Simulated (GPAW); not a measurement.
Planning a run of GPAW 26.7.0 on CaC2 (I4/mmm). The input:

```python
import json
import numpy as np
from gpaw.mpi import world
from gpaw.response.g0w0 import G0W0

gw = G0W0('full.gpw',
    filename='gw',
    kpts=[0, 10, 12],
    bands=(7, 11),
    ecut=60,
    nbands=50,
    integrate_gamma='WS',
    ppa=True,
    xc='rALDA',
    fxc_mode='GWG')
gw.calculate()
res = {mode: {k: v for k, v in r.items() if k != 'sigma_eskwn'}
       for mode, r in gw.all_results.items()}

if world.rank == 0:
    with open('result.json', 'w') as f:
        json.dump(res, f, default=lambda x: x.tolist())
```

```sh
mpirun -n 4 gpaw python run.py
```

The stored states that it reads are on a 4×4×4 mesh. The structure is tetragonal, space group I4/mmm (No. 139). Conventional cell: a = 3.869 Å, b = 3.869 Å, c = 6.404 Å, α = 90.00°, β = 90.00°, γ = 90.00°. Ca has 10 C at 2.58 to 2.81 Å nearest. Nearest to C lie 1 C at 1.25 Å and 5 Ca at 2.58 to 2.81 Å. Farther neighbours are not listed.

Q: Estimate wall time and host memory on 4 MPI ranks of Arm Neoverse V2, shared host.

It took 34 s; on shared hardware allow 17 s to 67 s. Peak host memory was 1.8 GiB.

The screening grows as filled bands × empty bands × pairs of k points, times the square of the screening basis for the matrix.

[Paths, hosts, dates, memory and timing lines, banners, echoed tables and standing remarks are left out of the program output.]

[Logs are printed without paths, hosts, clocks, repeated set-up lines and the standing remarks that a program may print on its own settings, such as how far it seeks lower states.]

[Runs of the session that timed out or met a known fault of the program may be left out.]

[Hosts, paths, dates, database ids (printed as entryN), source tags and the programs' standing remarks are cut or masked in the printed files.]
